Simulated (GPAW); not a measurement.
**AlP: convergence and level of theory in optics**

Aim: to see which settings the spectrum of AlP depends on, and what each costs. The cell comes from an older database entry, whose edges can differ from later determinations, mostly by under a per cent.

Method: DFT, PBE, plane-wave PAW (GPAW data sets), scalar-relativistic, RPA, optical limit, in GPAW 26.7.0.

The database entry behind the starting cell differs from later determinations by our own check (0.1 to 0.3 % short, probably kX units), so it need not match the best structure at ambient conditions.

## Step 1: The starting structure

It takes space group F-43m (No. 216, cubic). Conventional cell: a = 5.451 Å, b = 5.451 Å, c = 5.451 Å, α = 90.00°, β = 90.00°, γ = 90.00°. Nearest to P lie 4 Al at 2.36 Å. Al has 4 P at 2.36 Å nearest. Farther neighbours are not listed.

Coordinates:

```cif
data_structure
_symmetry_space_group_name_H-M 'P 1'
_symmetry_Int_Tables_number 1
_cell_length_a 3.8544
_cell_length_b 3.8544
_cell_length_c 3.8544
_cell_angle_alpha 60.000
_cell_angle_beta 60.000
_cell_angle_gamma 60.000
_cell_volume 40.49
loop_
_atom_site_label
_atom_site_type_symbol
_atom_site_fract_x
_atom_site_fract_y
_atom_site_fract_z
_atom_site_occupancy
P1 P 0.75000 0.75000 0.75000 1
Al2 Al 0.00000 0.00000 0.00000 1
```

## Step 2: Ground state

The self-consistent density comes first; it also tells whether there is a gap, which decides the occupations and the need for a Drude term.

This step: DFT, PBE, plane-wave PAW (GPAW data sets), scalar-relativistic, ground state (GPAW 26.7.0).

The input, gs.py:

```python
from ase import Atoms
from ase.dft.bandgap import bandgap
from gpaw import GPAW, PW, FermiDirac

atoms = Atoms(['P', 'Al'],
              cell=[[0.000000000000, 2.725500000000, 2.725500000000],
                    [2.725500000000, 0.000000000000, 2.725500000000],
                    [2.725500000000, 2.725500000000, 0.000000000000]],
              scaled_positions=[[0.750000000000, 0.750000000000, 0.750000000000],
                                [0.000000000000, 0.000000000000, 0.000000000000]],
              pbc=[True, True, True])
atoms.calc = GPAW(mode=PW(500), xc='PBE', kpts={'size': (7, 7, 7), 'gamma': True},
                  occupations=FermiDirac(0.05), maxiter=150, txt='gs.txt')
print('energy (eV)', atoms.get_potential_energy())
print('Fermi level (eV)', atoms.calc.get_fermi_level())
print('valence electrons', atoms.calc.get_number_of_electrons())
print('gap (eV)', bandgap(atoms.calc, output=None)[0])
print('direct gap (eV)', bandgap(atoms.calc, direct=True, output=None)[0])
atoms.calc.write('gs.gpw')
```

On the command line:

```
> OMP_NUM_THREADS=1 python gs.py
```

Numbers of over 12 decimals in the logs are rounded to 6 here.

What it wrote:

```text
__  _  _
 | _ |_)|_||  |
 |__||  | ||/\| - 26.7.0

Versions:
  Python: 3.12.14
  ASE:    3.29.0
  Numpy:  2.5.5
  Scipy:  1.18.1
  Libxc:  7.0.0

Input parameters:
  mode=PW(ecut=500.0),
  kpts=MonkhorstPack(size=(7, 7, 7), gamma=True),
  maxiter=150,
  occupations=Occupations(name='fermi-dirac', width=0.05, fixmagmom=False),
  xc=XC(name='PBE')

Diagonalizing LCAO Hamiltonian
Converting LCAO to pw mode

[...]
|          6 |         8.862 |     0.000 |
|          7 |         8.862 |     0.000 |

Gap: 1.696 eV
Transition (v -> c):
  (s=0, k=0, n=3, [0.00, 0.00, 0.00]) -> (s=0, k=16, n=4, [0.43, 0.43, 0.00])
Direct/indirect transitions are different
Direct gap: 3.343 eV
Transition at: (s=0, k=0, n=3, [0.00, 0.00, 0.00])

--- standard output ---
energy (eV) -10.323186
Fermi level (eV) 5.133052
valence electrons 8.0
gap (eV) 1.696117
direct gap (eV) 3.343276
[key lines of the parts left out:]
Converged in 8 steps
Free energy:     -10.323186
dipole moment: (-6.402293, -6.402293, -6.402293)  # |e|*Ang
```

The job ended after 2.8 s (1 thread of Arm Neoverse V2, shared host; peak memory 0.13 GiB).

Read-outs, printed or worked out from the files:

- energy: -10.32 eV
- Fermi energy: 5.133 eV
- gap on the k-mesh: 1.696 eV
- direct gap on the mesh: 3.343 eV
- electrons: 8

There is a gap, 1.70 eV on this mesh (points off the mesh can give less), so no carriers' term is needed.

## Step 3: Bands for the response

At the fixed density, many empty bands are solved on the mesh of the response, since the spectrum sums over them.

This step: DFT, PBE, plane-wave PAW (GPAW data sets), scalar-relativistic, bands at fixed density (GPAW 26.7.0).

The input, nscf.py:

```python
from ase.dft.bandgap import bandgap
from gpaw import GPAW, FermiDirac

calc = GPAW('gs.gpw').fixed_density(kpts={'size': (11, 11, 11), 'gamma': True}, nbands=32, convergence={'bands': 26},
                                    occupations=FermiDirac(0.001), txt='nscf.txt')
print('gap (eV)', bandgap(calc, output=None)[0])
print('direct gap (eV)', bandgap(calc, direct=True, output=None)[0])
print('top band over the Fermi level (eV)', min(calc.get_eigenvalues(kpt=k)[25] for k in range(len(calc.get_ibz_k_points()))) - calc.get_fermi_level())
calc.write('full.gpw', mode='all')
```

On the command line:

```
> OMP_NUM_THREADS=1 python nscf.py
```

What it wrote:

```text
Diagonalizing LCAO Hamiltonian
Converting LCAO to pw mode
convergence criteria:
- Maximum integral of absolute [eigenst]ate change: 4e-08 eV^2 / valence electron
maximum number of iterations: 150

SCF iterations
|iter     |      energy | eigst |  dens |
|iter:   1||             | +3.48 |       |
|iter:   2||             | +1.73 |       |
|iter:   3||             | -0.47 |       |
[...]
|iter:   7||             | -6.39 |       |
|iter:   8||             | -7.39 |       |
|iter:   9||             | -8.00c|       |
SCF steps: 9
  __  _  _
 | _ |_)|_||  |
 |__||  | ||/\| - 26.7.0

Versions:
  Python: 3.12.14
  ASE:    3.29.0
  Numpy:  2.5.5
  Scipy:  1.18.1
  Libxc:  7.0.0

Input parameters:
  mode=PW(ecut=500.0),
  convergence={'bands': 26},
  gpts=array([20, 20, 20]),
  kpts=MonkhorstPack(size=(11, 11, 11), gamma=True),
  maxiter=150,
  nbands=32,
  occupations=Occupations(name='fermi-dirac', width=0.001, fixmagmom=False),
  parallel={},
  xc=XC(name='PBE')

--- standard output ---
gap (eV) 1.619547
direct gap (eV) 3.343276
top band over the Fermi level (eV) 28.507079
```

It took 19 s on 1 thread; peak memory 0.17 GiB.

This step gave:

```
gap on the k-mesh : 1.620 eV
```

## Step 4: Dielectric function, RPA

Transitions between filled and empty bands, summed over the zone, give the optical response, so mesh, band count and broadening shape it.

The induced potential is part of this response.

This step: DFT, PBE, plane-wave PAW (GPAW data sets), scalar-relativistic, RPA, optical limit (GPAW 26.7.0).

The input, df.py:

```python
from gpaw.response.df import DielectricFunction

df = DielectricFunction('full.gpw', frequencies={'type': 'nonlinear', 'domega0': 0.03, 'omega2': 8},
                        ecut=60,
                        eta=0.15,
                        nbands=26,
                        txt='df.txt')
for direction in ['x']:
    df.get_dielectric_function(xc='RPA', direction=direction, filename=f'df_{direction}.csv')
```

On the command line:

```
> OMP_NUM_THREADS=1 python df.py
```

What it wrote:

```text
Using integrator: PointIntegrator
NonLinearFrequencyDescriptor(from 0.000 to 45.181 eV, 452 points)
Nonperiodic BCs:  [False False False]
Using integrator: PointIntegrator
NonLinearFrequencyDescriptor(from 0.000 to 45.181 eV, 452 points)
Nonperiodic BCs:  [False False False]

Calculating chi0 body with:
    Ground state adapter containing:
    Number of spins: 1
    Number of kpoints: 1331
    Number of irreducible kpoints: 56
    Number of completely occupied states: 4
    Number of partially occupied states: 4

    Linear response parametrization:
    q_c: [0.0, 0.0, 0.0]
[...]
Calculating chi0 optical extensions with:
    Ground state adapter containing:
    Number of spins: 1
    Number of kpoints: 1331
    Number of irreducible kpoints: 56
    Number of completely occupied states: 4
    Number of partially occupied states: 4

    Linear response parametrization:
    Number of frequency points: 452
    Planewave cutoff: 60.0
    Number of bands: 26
    Number of planewaves: 51
    Broadening (eta): 0.15
Integrating chi0 head and wings.

Symmetries of q_c:
    Direct symmetries (Uq -> q): 24
    Indirect symmetries (TUq -> q): 24
In total 48 allowed symmetries.

56 groups of equivalent kpoints. 95.792637% reduction.

Integral kind: spectral function wings
```

Run time: 3.3 s. Hardware: 1 thread; peak memory 0.25 GiB.

This step gave:

```
electronic dielectric constant ε∞, mean over x, y and z (by symmetry where fewer were run) : 7.527
main peak of Im epsilon, first axis                                                        : 4.522 eV
centre of weight of the strongest loss peak in the window                                  : 16.71 eV
```

Values under the direct gap are tails of Lorentzian lines. The Im ε, E ∥ x by photon energy; read off at these points:

```
photon energy (eV)  Im ε, E ∥ x
              0.00            0
              0.50       0.0404
              1.00       0.0870
              1.50        0.149
              2.00        0.245
              2.50        0.422
              3.00        0.883
              3.50         3.57
              4.00         11.1
              4.50         20.2
              5.00         15.8
              5.50         12.1
              5.66         14.2
              6.00         8.04
              6.50         6.91
              7.00         4.57
              7.50         4.61
              8.00         4.13
              8.50         2.58
              9.00         2.27
              9.50         2.11
             10.00         1.66
             10.50         1.60
             11.00         1.09
             11.50        0.872
             12.00        0.905
             12.50        0.693
             13.00        0.508
             13.50        0.444
             14.00        0.487
             14.50        0.407
             15.00        0.362
             15.50        0.288
             16.00        0.311
             16.50        0.310
             17.00        0.351
             17.50        0.290
             18.00        0.250
             18.50        0.188
             19.00        0.199
             19.50        0.195
             20.00        0.143
             20.50        0.133
             21.00        0.119
             21.50        0.123
```

The most distinct maxima of the Im ε, E ∥ x lie at 4.52 and 5.66 eV, the highest at 4.52 eV. 

## Step 5: ALDA kernel

The adiabatic LDA kernel adds short-range exchange and correlation to the response; in crystals it binds no excitons.

This step: DFT, PBE, plane-wave PAW (GPAW data sets), scalar-relativistic, linear-response TDDFT with the ALDA kernel, optical limit (GPAW 26.7.0).

Edit df.py of step 4 so:

```diff
@@ -8,2 +8,2 @@
 for direction in ['x']:
-    df.get_dielectric_function(xc='RPA', direction=direction, filename=f'df_{direction}.csv')
+    df.get_dielectric_function(xc='ALDA', direction=direction, filename=f'df_{direction}.csv')
```

On the command line:

```
> OMP_NUM_THREADS=1 python df.py
```

What it wrote:

```text
Using integrator: PointIntegrator
NonLinearFrequencyDescriptor(from 0.000 to 45.181 eV, 452 points)
Nonperiodic BCs:  [False False False]
Using integrator: PointIntegrator
NonLinearFrequencyDescriptor(from 0.000 to 45.181 eV, 452 points)
Nonperiodic BCs:  [False False False]

Calculating chi0 body with:
    Ground state adapter containing:
    Number of spins: 1
    Number of kpoints: 1331
    Number of irreducible kpoints: 56
    Number of completely occupied states: 4
    Number of partially occupied states: 4

    Linear response parametrization:
    q_c: [0.0, 0.0, 0.0]
[...]
Calculating chi0 optical extensions with:
    Ground state adapter containing:
    Number of spins: 1
    Number of kpoints: 1331
    Number of irreducible kpoints: 56
    Number of completely occupied states: 4
    Number of partially occupied states: 4

    Linear response parametrization:
    Number of frequency points: 452
    Planewave cutoff: 60.0
    Number of bands: 26
    Number of planewaves: 51
    Broadening (eta): 0.15
Integrating chi0 head and wings.

Symmetries of q_c:
    Direct symmetries (Uq -> q): 24
    Indirect symmetries (TUq -> q): 24
In total 48 allowed symmetries.

56 groups of equivalent kpoints. 95.792637% reduction.

Integral kind: spectral function wings
```

Wall time 4.1 s (1 thread); peak memory 0.41 GiB.

This step gave:

| Property | Result |
| --- | --- |
| electronic dielectric constant ε∞, mean over x, y and z (by symmetry where fewer were run) | 8.026 |
| main peak of Im epsilon, first axis | 4.500 eV |
| centre of weight of the strongest loss peak in the window | 16.84 eV |

The runs together. Im ε against photon energy; read off at these points:

```
photon energy (eV)  base run  ALDA kernel
               0.0         0            0
               1.0    0.0870       0.0976
               2.0     0.245        0.277
               3.0     0.883         1.03
               4.0      11.1         13.6
               4.5      20.2         22.8
               5.0      15.8         16.5
               5.7      13.9         13.8
               6.0      8.04         7.78
               7.0      4.57         4.65
               8.0      4.13         3.90
               9.0      2.27         2.26
              10.0      1.66         1.64
              11.0      1.09         1.01
              12.0     0.905        0.808
              13.0     0.508        0.461
              14.0     0.487        0.454
              15.0     0.362        0.342
              16.0     0.311        0.306
              17.0     0.351        0.304
              18.0     0.250        0.202
              19.0     0.199        0.168
              20.0     0.143        0.116
              21.0     0.119        0.102
```

ε∞ goes from 7.53 to 8.03, the main peak goes from 4.52 to 4.50 eV and the centre of weight of the strongest loss peak goes from 16.7 to 16.8 eV, at about the same cost with the bands' step included (this step alone took 4.1 s, against 3.3 s).

## Step 6: Summary of results

```json
{
  "electronic dielectric constant ε∞, mean over x, y and z (by symmetry where fewer were run) (RPA)": "7.53",
  "main peak of Im epsilon, first axis": "4.52 eV",
  "centre of weight of the strongest loss peak in the window, first axis": "16.7 eV"
}
```

ε∞ moves in “ALDA kernel” (+7 %). On the mesh the gap is 1.62 eV and the least direct gap 3.34 eV, so on this mesh the band edges lie at different points. In the base spectrum excitons and phonon-assisted transitions are missing; PBE gaps are as a rule too small, which pulls the onset down and ε∞ up. The sum runs over mesh points, so small or evenly spaced maxima can still be ripples of the mesh.

[Machine, clock and banner lines and Python warnings are left out of the logs.]

[Logs are printed without paths, hosts, clocks, repeated set-up lines and the standing remarks that a program may print on its own settings, such as how far it seeks lower states.]

[Hosts, paths, dates, database ids (printed as entryN), source tags and the programs' standing remarks are cut or masked in the printed files.]
